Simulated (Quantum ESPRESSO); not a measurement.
Records of electronic-structure calculations.

```json
{"subject": "ZnSe (Stilleite): modes at Γ and the response to a field", "lattice_ang": [[-2.8645, 0.0, 2.8645], [0.0, 2.8645, 2.8645], [-2.8645, 2.8645, 0.0]], "atoms": [["Zn", 0.0, 0.0, 0.0], ["Se", 0.25, 0.25, 0.25]], "method": "DFT PBE, scalar-relativistic, plane waves, PseudoDojo norm-conserving pseudopotentials", "program": "Quantum ESPRESSO 7.5", "settings_of_one_run": "cutoff 95 Ry, 8×8×8 k-mesh, fixed occupations, response threshold 1.00e-18, field response on, q point (0, 0, 0)", "notes": "These are harmonic frequencies at zero temperature: anharmonic shifts and linewidths and thermal expansion are left out.", "results": {"space_group_after_relaxation": "F-43m", "volume_per_atom": "23.5 Å³", "gap_on_the_k_mesh": "1.16 eV", "highest_optical_zone_centre_mode_no_lo_to_term": "195.8 cm⁻¹", "highest_mode_moved_by_the_lo_to_term": "233.6 cm⁻¹", "mean_high_frequency_dielectric_constant": "8.19", "largest_born_charge_in_size_third_of_the_trace": "2.15 e", "mean_static_dielectric_constant": "11.7", "imaginary_optical_modes_at_the_zone_centre_no_q_mesh_in_this_session": "none"}}
```

Wall times in the study that this comes from, which may hold more runs than are used here (PBE, ZnSe, 2 atoms), on shared hosts:

| program | run | k-mesh | cutoff | hardware | runs | wall time |
| --- | --- | --- | --- | --- | --- | --- |
| Quantum ESPRESSO's pw.x | SCF | 6×6×6 | 95 Ry | 4 MPI ranks of Arm Neoverse V2 | 1 | 6.3 s |
| Quantum ESPRESSO's pw.x | cell relaxation | 8×8×8 | 114 Ry | 4 MPI ranks of Arm Neoverse V2 | 1 | 1.9 min |
| Quantum ESPRESSO's pw.x | SCF | 8×8×8 | 95 Ry | 4 MPI ranks of Arm Neoverse V2 | 6 | 13 to 40 s each |
| Quantum ESPRESSO's ph.x | phonons by linear response | 8×8×8 | 95 Ry | 4 MPI ranks of Arm Neoverse V2 | 5 | 7.6 to 9.9 min each |
| Quantum ESPRESSO's dynmat.x | zone-centre modes, IR and Raman | 8×8×8 | 95 Ry | 1 thread of Arm Neoverse V2 | 2 | 0.47 s each |

Each time is that of one step. Some steps read the files of earlier runs, which need not all be listed here.

[Host names and launcher messages were left out of these logs when they were recorded.]

[Logs are printed without paths, hosts, clocks, repeated set-up lines and the standing remarks that a program may print on its own settings, such as how far it seeks lower states.]

[Hosts, paths, dates, database ids (printed as entryN), source tags and the programs' standing remarks are cut or masked in the printed files.]
